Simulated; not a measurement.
# One crystal, many levels of theory: SiO2 (Ima2)

Wanted: a ladder of band gaps for SiO2 (Ima2), from density functionals to G0W0.

Program: an electronic-structure code. Level of theory: density functionals, hybrids and G0W0, plane waves, PAW. Results are calculated unless marked as measured.

### Step 1. Set-up

It takes space group Ima2 (No. 46, orthorhombic). Conventional cell: a = 10.217 Å, b = 7.958 Å, c = 4.957 Å, α = 90.00°, β = 90.00°, γ = 90.00°. Nearest to Si lie 4 O at 1.61 to 1.62 Å. Nearest to O lie 2 Si at 1.62 Å. Nearest to O lie 2 Si at 1.61 Å. Farther neighbours and most contacts between anions are not listed.

The cell and positions come from the Crystallography Open Database and are kept as given unless a step says otherwise.

The logs state that the PAW files were generated under PBE.

### Step 2. LDA on the 6×6×6 mesh

Levels along a band path and on the mesh show where this functional puts the band edges.

This step: DFT, LDA, plane waves, PAW; PAW set soft_1.

Input file input.yaml:

```yaml
crystal:
  lattice:
    - [-5.1085, 3.97895, 2.47825]
    - [5.1085, -3.97895, 2.47825]
    - [5.1085, 3.97895, -2.47825]
  atoms:
    - { symbol: Si, position: [0.8566, 0.60183, 0.45843] }
    - { symbol: Si, position: [0.1434, 0.39817, 0.54157] }
    - { symbol: Si, position: [0.8566, 0.89817, 0.75477] }
    - { symbol: Si, position: [0.1434, 0.10183, 0.24523] }
    - { symbol: O, position: [0.87536, 0.7641, 0.26992] }
    - { symbol: O, position: [0.49418, 0.60544, 0.73008] }
    - { symbol: O, position: [0.87536, 0.10544, 0.61126] }
    - { symbol: O, position: [0.49418, 0.2641, 0.38874] }
    - { symbol: O, position: [0.9661, 0.79157, 0.67453] }
    - { symbol: O, position: [0.11704, 0.29157, 0.32547] }
    - { symbol: O, position: [0.09431, 0.59431, 0.5] }
    - { symbol: O, position: [0.09431, 0.09431, 0.0] }
kpoints:
  mp_grid: { grid: [6, 6, 6] }
  band_path:
    path:
      - [[0.0, 0.0, 0.0], [0.5, -0.5, -0.5], [0.59833332, -0.59833332, -0.40166668]]
      - [[0.40166668, -0.40166668, 0.40166668], [0.0, 0.0, 0.0], [-0.30883604, -0.30883604, 0.30883604]]
      - [[0.30883604, -0.69116396, -0.30883604], [0.5, -0.5, -0.5]]
      - [[0.0, 0.0, 0.0], [0.0, -0.5, 0.0], [0.25, -0.75, 0.25], [0.0, -0.5, 0.5], [0.0, 0.0, 0.0], [0.5, -0.5, 0.0], [0.25, -0.75, 0.25]]
    npoints: 10
hamiltonian:
  xc: lda
  pseudopotentials: { kind: paw, paw: { folder: soft_1 }, xc_functional: pbe }
scf:
  occupations: { method: fermi_dirac, width: 0.02 }
  n_extra_bands: 8
output:
  eigenvalues: true
  forces: true
  stress: true
  write_density: true
  write_potential: true
  elf: true
  volumetric_format: npy
```

Launch:

```console
$ dft run input.yaml --threads 3 --pin off --max-ram 92160MiB --backend cuda --events-out ev --progress --plain --runs-dir out --devices 1 --max-vram 13GiB
```

Numbers of over 12 decimals in the logs are rounded to 6 here.

The log of the run:

```text
scf.n_extra_bands = 8 over 32 filled bands (N_el = 64.0): the run solves 40 bands
GPUs: using 1 of 1 available (devices: 1).
Engine: dft, x86_64-unknown-linux-gnu
Pseudopotentials: kind: paw
Pseudopotential: Si, paw, valence charge 4, recommended cutoff 420 eV (normal), soft_1/Si.paw
Pseudopotential: O, paw, valence charge 6, recommended cutoff 420 eV (normal), soft_1/O.paw
Functional definition: SPW92
  exchange = slater_x
  correlation = pw_c
device memory: the entry about to start is reckoned to put 4.8 GiB on a device that reports 41.2 GiB free (of which the cap on the GPU budget leaves the run 13.0 GiB)
GPU FFT provider: cuFFT
GPU libraries: cuBLAS 13.8.2, cuFFT 12.4.0, cuSOLVER 12.3.4
Crystal: 12 atoms, lattice volume = 201.496 Å³
Basis set: ecut = 420 eV, 3965 PW (Γ)
Bands: 40, of which v1, the nominal top of the filled ones, is band 32 counted from 1 (31 counted from 0)
Symmetry: 4 space group operations
Space group: Ima2 (ITA 46), of the structure as read, at distance tolerance 5.9e-5 Å
k-points: 46 of 216 (time reversal used)
Non-local potential: Si, projectors of the file, l = 0: 2, l = 1: 2, l = 2: 1
Non-local potential: O, projectors of the file, l = 0: 2, l = 1: 2, l = 2: 1
PAW form: soft (Blöchl's): semilocal exchange-correlation on the pseudo side does not see the compensation charge
PAW frozen core: Si, regenerated for the run's functional, and the local potential with it (the file was generated under x = pbe(κ = 0.804, μ = 0.219515), c = pbe(β = 0.066725))
PAW frozen core: O, regenerated for the run's functional, and the local potential with it (the file was generated under x = pbe(κ = 0.804, μ = 0.219515), c = pbe(β = 0.066725))
PAW one-centre angular grid: Si, 110 points (default); XC on 64 Gauss nodes
PAW one-centre angular grid: O, 110 points (default); XC on 64 Gauss nodes
Initial density: superposition of atomic densities (chi_scale 0.1, normalization cell, long waves kept (reshape's long-wave potential 0.04 eV rms))
Initial wavefunctions: pseudopotential atomic-orbital guess
GPU buffer pool allocated for 110592 grid points (all kernels)
GPU transforms: local potential and band sums: pruned to the plane-wave sphere, on 48×48×48
Functional: x = slater, c = lda
SCF iter   1: F=—  HF=-6896.837674 eV  |F-HF|=—  |Δ(HF+E_count)|=         —  Δρ=1.08e-1  dr2=2.11e1  ethr=3.10e-3  ⟨swp⟩=8.5  Hψ=10050  notcnv=0
preconditioner: auto → Resta (q_TF=auto, 2.254 Å⁻¹)  ε∞=2.5  [insulator: Δε(μ)=7.283 eV  Ē_g=17.043 eV  σ=0.020 eV  W_gap=1.00  n_scr=44 (ndim 8)  ℏωp=20.9 eV  f_vac=0.247  D(μ)=0.00/eV (n_scr^D=0)  ε∞_Penn≈2.5]
SCF iter   2: F=—  HF=-6890.902711 eV  |F-HF|=—  |Δ(HF+E_count)|=    5.93e0  Δρ=3.88e-2  dr2=1.25e0  ethr=3.10e-3  ⟨swp⟩=4.1  Hψ=5538  notcnv=0  defer=103
SCF iter   3: F=—  HF=-6890.623168 eV  |F-HF|=—  |Δ(HF+E_count)|=   2.80e-1  Δρ=1.73e-2  dr2=3.69e-1  ethr=1.95e-3  ⟨swp⟩=3.2  Hψ=3129  notcnv=0  defer=103
SCF iter   4: F=—  HF=-6890.538425 eV  |F-HF|=—  |Δ(HF+E_count)|=   8.47e-2  Δρ=1.37e-3  dr2=5.33e-3  ethr=5.77e-4  ⟨swp⟩=4.3  Hψ=3729  notcnv=0  defer=103
SCF iter   5: F=—  HF=-6890.542610 eV  |F-HF|=—  |Δ(HF+E_count)|=   4.19e-3  Δρ=1.08e-3  dr2=2.02e-3  ethr=8.33e-6  ⟨swp⟩=3.2  Hψ=3557  notcnv=0  defer=104
SCF iter   6: F=—  HF=-6890.542812 eV  |F-HF|=—  |Δ(HF+E_count)|=   2.02e-4  Δρ=3.79e-4  dr2=3.02e-4  ethr=3.16e-6  ⟨swp⟩=2.2  Hψ=3277  notcnv=0  defer=104
SCF iter   7: F=—  HF=-6890.543100 eV  |F-HF|=—  |Δ(HF+E_count)|=   2.88e-4  Δρ=6.71e-5  dr2=1.82e-5  ethr=4.72e-7  ⟨swp⟩=2.3  Hψ=3007  notcnv=0  defer=104
SCF iter   8: F=—  HF=-6890.543403 eV  |F-HF|=—  |Δ(HF+E_count)|=   3.03e-4  Δρ=2.02e-5  dr2=9.34e-7  ethr=2.85e-8  ⟨swp⟩=2.1  Hψ=2976  notcnv=0  defer=104
SCF iter   9: F=—  HF=-6890.543407 eV  |F-HF|=—  |Δ(HF+E_count)|=   3.08e-6  Δρ=2.05e-5  dr2=6.36e-7  ethr=1.56e-10  ⟨swp⟩=21.7  Hψ=21025  notcnv=0
SCF iter  10: F=-6890.543407 eV  HF=-6890.543407 eV  |F-HF|=3.15e-8  |Δ(HF+E_count)|=   3.54e-8  Δρ=2.01e-6  dr2=9.63e-9  ethr=1.56e-10  ⟨swp⟩=9.9  Hψ=15410  notcnv=0
SCF 1 converged in 10 iterations: F = -6890.543407 eV  dr2 = 9.63e-9
[...]
device memory: the entry about to start is reckoned to put 3.9 GiB on a device that reports 37.5 GiB free (of which the cap on the GPU budget leaves the run 13.0 GiB)
NSCF: frozen V_eff on 114 k-points
SCF converged after 10 iterations
Free energy (F): -6890.543407 eV
Harris-Foulkes:  -6890.543407 eV  (|F-HF|=3.15e-8)
Internal energy: -6890.543407 eV  (E = F + TS)
E sigma→0 (E₀):  -6890.543407 eV
Fermi energy:    2.435342 eV
--- Per-component energies (eV) ---
  E_band       = -459.171598
  E_kinetic    = 1543.939014
  E_local      = -5680.254018  (includes V_loc(G=0)·N_el)
  E_nonlocal   = 527.872718
  E_hartree    = 2222.405232
  E_xc         = -789.609186
  E_vxc        = -919.859247  (∫ρ·V_xc dr)
  E_paw        = -3163.715791  (= ΣΔE_a)
  E_vpaw       = -375.687015  (= ΣTr[D̂ρ^β])
  E_aug_tail   = 0.006818  (compensation charges beyond the density's cutoff)
  E_ewald      = -1552.300889
  E_core_change = 1.112695  (= ΣΔE_core)
  E_smearing   = -0.000000  (= −TS)
  E_closure    = -0.000000  (closes the sum)
  Σ components = -6890.543407   (vs F -6890.543407, Δ=0.00e0)
--- Forces (eV/Å), atoms counted from 1 ---
  atom   1  Si    -0.13721164     0.09687398    -0.01410207
  atom   2  Si     0.13721164    -0.09687398    -0.01410207
  atom   3  Si     0.13721164     0.09687398    -0.01410207
  atom   4  Si    -0.13721164    -0.09687398    -0.01410207
  atom   5  O      0.03378806     0.21585563     0.22599975
  atom   6  O     -0.03378806    -0.21585563     0.22599975
  atom   7  O     -0.03378806     0.21585563     0.22599975
  atom   8  O      0.03378806    -0.21585563     0.22599975
  atom   9  O      0.00000000    -0.07744397     0.01312299
  atom  10  O      0.00000000     0.07744397     0.01312299
  atom  11  O      0.00000000     0.00000000    -0.43692601
  atom  12  O      0.00000000     0.00000000    -0.43692601
  max |Σ_I F_I| component: 1.53e-5 eV/Å
--- Stress (GPa, compression-positive) ---
       -2.148060       0.000000       0.000000
        0.000000      -1.628555       0.000000
        0.000000       0.000000      -2.763780
  P = ⅓ Tr σ = -2.1801 GPa (-21.801 kbar)
--- Band table (eV; the first three rows and the last of 46) ---
  k-point 0: bands = [... 28 lower, -1.2637, -1.1095, -0.8447, -0.6832, 5.2285, 8.6747, 8.6932, 8.7502, ... 4 higher]
  k-point 1: bands = [... 28 lower, -1.2838, -1.0652, -0.8357, -0.6516, 5.3989, 8.1898, 8.7117, 8.7173, ... 4 higher]
  k-point 2: bands = [... 28 lower, -1.2336, -1.0426, -0.7749, -0.6030, 5.8522, 7.4440, 8.6156, 8.7068, ... 4 higher]
  k-point 45: bands = [... 28 lower, -1.3955, -0.9810, -0.5105, -0.4875, 7.0862, 7.1689, 7.8615, 8.0395, ... 4 higher]
```

It took 18 s on 1 × NVIDIA H100 80GB HBM3 (shared by 6 runs) with 3 threads of AMD EPYC 7R13 (Zen 3), shared host; peak memory 1.1 GiB; 12 s of CPU time.

The column dr2 measures how far the density is from self-consistency, as an energy; F and HF (Harris–Foulkes) agree once it is small.

Numbers from this step:

| Property | Result |
| --- | --- |
| pressure | -2.180 GPa |
| filled bands | 32 |
| gap | 5.628 eV |
| valence top at | S |
| conduction bottom at | Γ |
| least direct gap | 5.912 eV |

Over mesh and path the gap is 5.628 eV, from k = (0.000, -0.500, 0.500) to k = Γ. The least direct gap found is 5.912 eV, at k = Γ.

### Step 3. r2SCAN on the 6×6×6 mesh

r2SCAN is a meta-GGA: it depends on the kinetic-energy density as well as on the density and its gradient.

This step: DFT, r2SCAN, plane waves, PAW; PAW set soft_1.

Input file input.yaml:

```yaml
crystal:
  lattice:
    - [-5.1085, 3.97895, 2.47825]
    - [5.1085, -3.97895, 2.47825]
    - [5.1085, 3.97895, -2.47825]
  atoms:
    - { symbol: Si, position: [0.8566, 0.60183, 0.45843] }
    - { symbol: Si, position: [0.1434, 0.39817, 0.54157] }
    - { symbol: Si, position: [0.8566, 0.89817, 0.75477] }
    - { symbol: Si, position: [0.1434, 0.10183, 0.24523] }
    - { symbol: O, position: [0.87536, 0.7641, 0.26992] }
    - { symbol: O, position: [0.49418, 0.60544, 0.73008] }
    - { symbol: O, position: [0.87536, 0.10544, 0.61126] }
    - { symbol: O, position: [0.49418, 0.2641, 0.38874] }
    - { symbol: O, position: [0.9661, 0.79157, 0.67453] }
    - { symbol: O, position: [0.11704, 0.29157, 0.32547] }
    - { symbol: O, position: [0.09431, 0.59431, 0.5] }
    - { symbol: O, position: [0.09431, 0.09431, 0.0] }
kpoints:
  mp_grid: { grid: [6, 6, 6] }
  band_path:
    path:
      - [0.0, 0.0, 0.0]
      - [0.5, -0.5, -0.5]
      - [0.59833332, -0.59833332, -0.40166668]
      - [0.40166668, -0.40166668, 0.40166668]
      - [-0.30883604, -0.30883604, 0.30883604]
      - [0.30883604, -0.69116396, -0.30883604]
      - [0.0, -0.5, 0.0]
      - [0.25, -0.75, 0.25]
      - [0.0, -0.5, 0.5]
    npoints: 1
hamiltonian:
  xc: r2scan
  pseudopotentials: { kind: paw, paw: { folder: soft_1 } }
scf:
  occupations: { method: fixed }
  n_extra_bands: 8
output:
  eigenvalues: true
  forces: true
  stress: true
```

The log of the run:

```text
[...]
GPUs: using 1 of 1 available (devices: 1).
[...]
GPU FFT provider: cuFFT
GPU libraries: cuBLAS 13.8.2, cuFFT 12.4.0, cuSOLVER 12.3.4
Crystal: 12 atoms, lattice volume = 201.496 Å³
Basis set: ecut = 500 eV, 5089 PW (Γ), exchange–correlation on 216×216×216 points (64 copies of the dense FFT grid, shifted against one another)
Bands: 40, of which v1, the nominal top of the filled ones, is band 32 counted from 1 (31 counted from 0)
Symmetry: 4 space group operations
[...]
k-points: 46 of 216 (time reversal used)
[...]
GPU buffer pool allocated for 157464 grid points (all kernels)
[...]
SCF iter   1: F=—  HF=-7124.925046 eV  |F-HF|=—  |Δ(HF+E_count)|=         —  Δρ=1.12e-1  dr2=2.35e1  dr2_τ=2.70e0  ethr=3.10e-3  ⟨swp⟩=5.2  Hψ=7682  notcnv=0  defer=225
[...]
atom   7  O     -0.01049155     0.15030342     0.18417315
  atom   8  O      0.01049155    -0.15030342     0.18417315
  atom   9  O      0.00000000     0.00599390     0.04926489
  atom  10  O      0.00000000    -0.00599390     0.04926489
  atom  11  O      0.00000000    -0.00000000    -0.39441130
  atom  12  O      0.00000000     0.00000000    -0.39441130
  max |Σ_I F_I| component: 1.85e-5 eV/Å
--- Stress (GPa, compression-positive) ---
       -0.811110       0.000000       0.000000
        0.000000      -0.370994       0.000000
        0.000000       0.000000      -1.464546
  P = ⅓ Tr σ = -0.8822 GPa (-8.822 kbar)
--- Band table (eV; the first three rows and the last of 46) ---
  k-point 0: bands = [... 28 lower, -1.3917, -1.2227, -0.9681, -0.8040, 5.9503, 9.5036, 9.5356, 9.7106, ... 4 higher]
  k-point 1: bands = [... 28 lower, -1.4117, -1.1835, -0.9565, -0.7722, 6.1240, 8.9741, 9.6061, 9.6694, ... 4 higher]
  k-point 2: bands = [... 28 lower, -1.3547, -1.1671, -0.8915, -0.7230, 6.5947, 8.1800, 9.5881, 9.7056, ... 4 higher]
  k-point 45: bands = [... 28 lower, -1.5136, -1.1133, -0.6304, -0.6074, 7.9076, 7.9379, 8.5514, 8.9167, ... 4 higher]
[key lines of the parts left out:]
SCF converged after 9 iterations
Free energy (F): -7120.081534 eV
Fermi energy:    -0.523392 eV
```

Elapsed: 17 s, on 1 × NVIDIA H100 80GB HBM3 (shared by 6 runs) with 3 threads; peak memory 1.4 GiB.

Numbers from this step:

```yaml
pressure: -0.8822 GPa
gap: 6.474 eV
valence_top_at: k = (0.000, -0.500, 0.500)
conduction_bottom_at: Γ
least_direct_gap: 6.754 eV
```

Over mesh and listed points the gap is 6.474 eV, from k = (0.000, -0.500, 0.500) to k = Γ. The least direct gap found is 6.754 eV, at k = Γ. r2SCAN against LDA: 6.474 − 5.628 = +0.846 eV. The runs also differ in plane-wave cutoff (420 eV and 500 eV), so how much of this comes from the functional alone is not known.

### Step 4. HSE06 on the 4×4×4 mesh

HSE06 mixes in a quarter of exact exchange at short range.

This step: DFT, HSE06, plane waves, PAW; PAW set soft_1.

Edit input.yaml of step 3 so:

```diff
@@ -19,3 +19,3 @@
 kpoints:
-  mp_grid: { grid: [6, 6, 6] }
+  mp_grid: { grid: [4, 4, 4] }
   band_path:
@@ -33,3 +33,3 @@
 hamiltonian:
-  xc: r2scan
+  xc: hse06
   pseudopotentials: { kind: paw, paw: { folder: soft_1 } }
@@ -40,3 +40 @@
   eigenvalues: true
-  forces: true
-  stress: true
```

The log of the run:

```text
[...]
GPUs: using 1 of 1 available (devices: 1).
[...]
davidson cushion auto → on  (no smearing: the cushion is to keep the highest requested band from converging to the state above it; pin scf.eigensolver.cushion to override)
[...]
GPU FFT provider: cuFFT
GPU libraries: cuBLAS 13.8.2, cuFFT 12.4.0, cuSOLVER 12.3.4
Crystal: 12 atoms, lattice volume = 201.496 Å³
Basis set: ecut = 420 eV, 3965 PW (Γ)
[...]
Fermi energy:    -1.402902 eV
[...]
--- Band table (eV; the first three rows and the last of 18) ---
  k-point 0: bands = [... 28 lower, -2.3168, -2.1216, -1.8589, -1.6947, 6.0874, 9.5754, 9.7470, 9.9151, ... 4 higher]
  k-point 1: bands = [... 28 lower, -2.3261, -2.0597, -1.8218, -1.6328, 6.4732, 8.6974, 9.8160, 9.8766, ... 4 higher]
  k-point 2: bands = [... 28 lower, -2.1492, -2.1373, -1.7240, -1.5927, 7.3184, 7.6095, 9.7586, 9.9313, ... 4 higher]
  k-point 17: bands = [... 28 lower, -2.4243, -2.0088, -1.5132, -1.4887, 8.0197, 8.1351, 8.7148, 9.0886, ... 4 higher]
[key lines of the parts left out:]
Free energy (F): -7097.551498 eV
```

Wall time 70 s (1 × NVIDIA H100 80GB HBM3 (shared by 6 runs) with 3 threads); peak memory 1.7 GiB; 95 s of CPU time.

Numbers from this step:

```yaml
gap: 7.490 eV
valence_top_at: k = (0.000, -0.500, 0.500)
conduction_bottom_at: Γ
least_direct_gap: 7.782 eV
exact_exchange_fraction: 0.25
```

Over mesh and listed points the gap is 7.490 eV, from k = (0.000, -0.500, 0.500) to k = Γ. The least direct gap found is 7.782 eV, at k = Γ. HSE06 against LDA: 7.490 − 5.628 = +1.862 eV. The runs also differ in mesh (6×6×6 and 4×4×4), so how much of this comes from the functional alone is not known.

### Step 5. PBE0 on the 4×4×4 mesh

PBE0 mixes in a quarter of exact exchange at all distances.

This step: DFT, PBE0, plane waves, PAW; PAW set soft_1.

Edit input.yaml of step 4 so:

```diff
@@ -33,3 +33,3 @@
 hamiltonian:
-  xc: hse06
+  xc: pbe0
   pseudopotentials: { kind: paw, paw: { folder: soft_1 } }
```

The log of the run:

```text
[...]
GPUs: using 1 of 1 available (devices: 1).
[...]
GPU FFT provider: cuFFT
GPU libraries: cuBLAS 13.8.2, cuFFT 12.4.0, cuSOLVER 12.3.4
Crystal: 12 atoms, lattice volume = 201.496 Å³
Basis set: ecut = 420 eV, 3965 PW (Γ)
Bands: 40, of which v1, the nominal top of the filled ones, is band 32 counted from 1 (31 counted from 0)
Symmetry: 4 space group operations
[...]
k-points: 18 of 64 (time reversal used)
[...]
Fermi energy:    -1.808756 eV
[...]
--- Band table (eV; the first three rows and the last of 18) ---
  k-point 0: bands = [... 28 lower, -2.7265, -2.5312, -2.2653, -2.1029, 6.4468, 9.9408, 10.1147, 10.2968, ... 4 higher]
  k-point 1: bands = [... 28 lower, -2.7363, -2.4678, -2.2290, -2.0406, 6.8349, 9.0651, 10.1928, 10.2483, ... 4 higher]
  k-point 2: bands = [... 28 lower, -2.5581, -2.5457, -2.1309, -2.0002, 7.6859, 7.9728, 10.1356, 10.3110, ... 4 higher]
  k-point 17: bands = [... 28 lower, -2.8337, -2.4160, -1.9204, -1.8949, 8.3810, 8.5105, 9.0825, 9.4652, ... 4 higher]
[key lines of the parts left out:]
Free energy (F): -7098.955456 eV
```

The job ended after 49 s (1 × NVIDIA H100 80GB HBM3 (shared by 6 runs) with 3 threads; peak memory 1.7 GiB; 77 s of CPU time).

Numbers from this step:

- gap: 8.256 eV
- valence top at: k = (0.000, -0.500, 0.500)
- conduction bottom at: Γ
- least direct gap: 8.550 eV
- exact-exchange fraction: 0.25

Over mesh and listed points the gap is 8.256 eV, from k = (0.000, -0.500, 0.500) to k = Γ. The least direct gap found is 8.550 eV, at k = Γ. PBE0 against HSE06: 8.256 − 7.490 = +0.766 eV, with the same mesh, files and cutoff, and both edges at the same k points.

(Continued in part 2 of 2.)

[Paths, hosts, dates, memory and timing lines, banners, echoed tables and standing remarks are left out of the program output.]

[Logs are printed without paths, hosts, clocks, repeated set-up lines and the standing remarks that a program may print on its own settings, such as how far it seeks lower states.]

[Runs of the session that timed out or met a known fault of the program may be left out.]

[Cells called generated may have been cut or substituted from an entry of the Crystallography Open Database or the Materials Project.]

[Hosts, paths, dates, database ids (printed as entryN), source tags and the programs' standing remarks are cut or masked in the printed files.]

[Where an RPA ε∞ is given, it is that of the G0W0 mesh and is not shown converged in it. Names of k-points follow the symmetry that the program found, which can be lower than the space group named. Band edges on a path are those of the sampled points; other points can move an edge, and change direct to indirect where valleys lie close.]

[Hybrid gaps are those of their k-mesh and are not shown converged in it.]
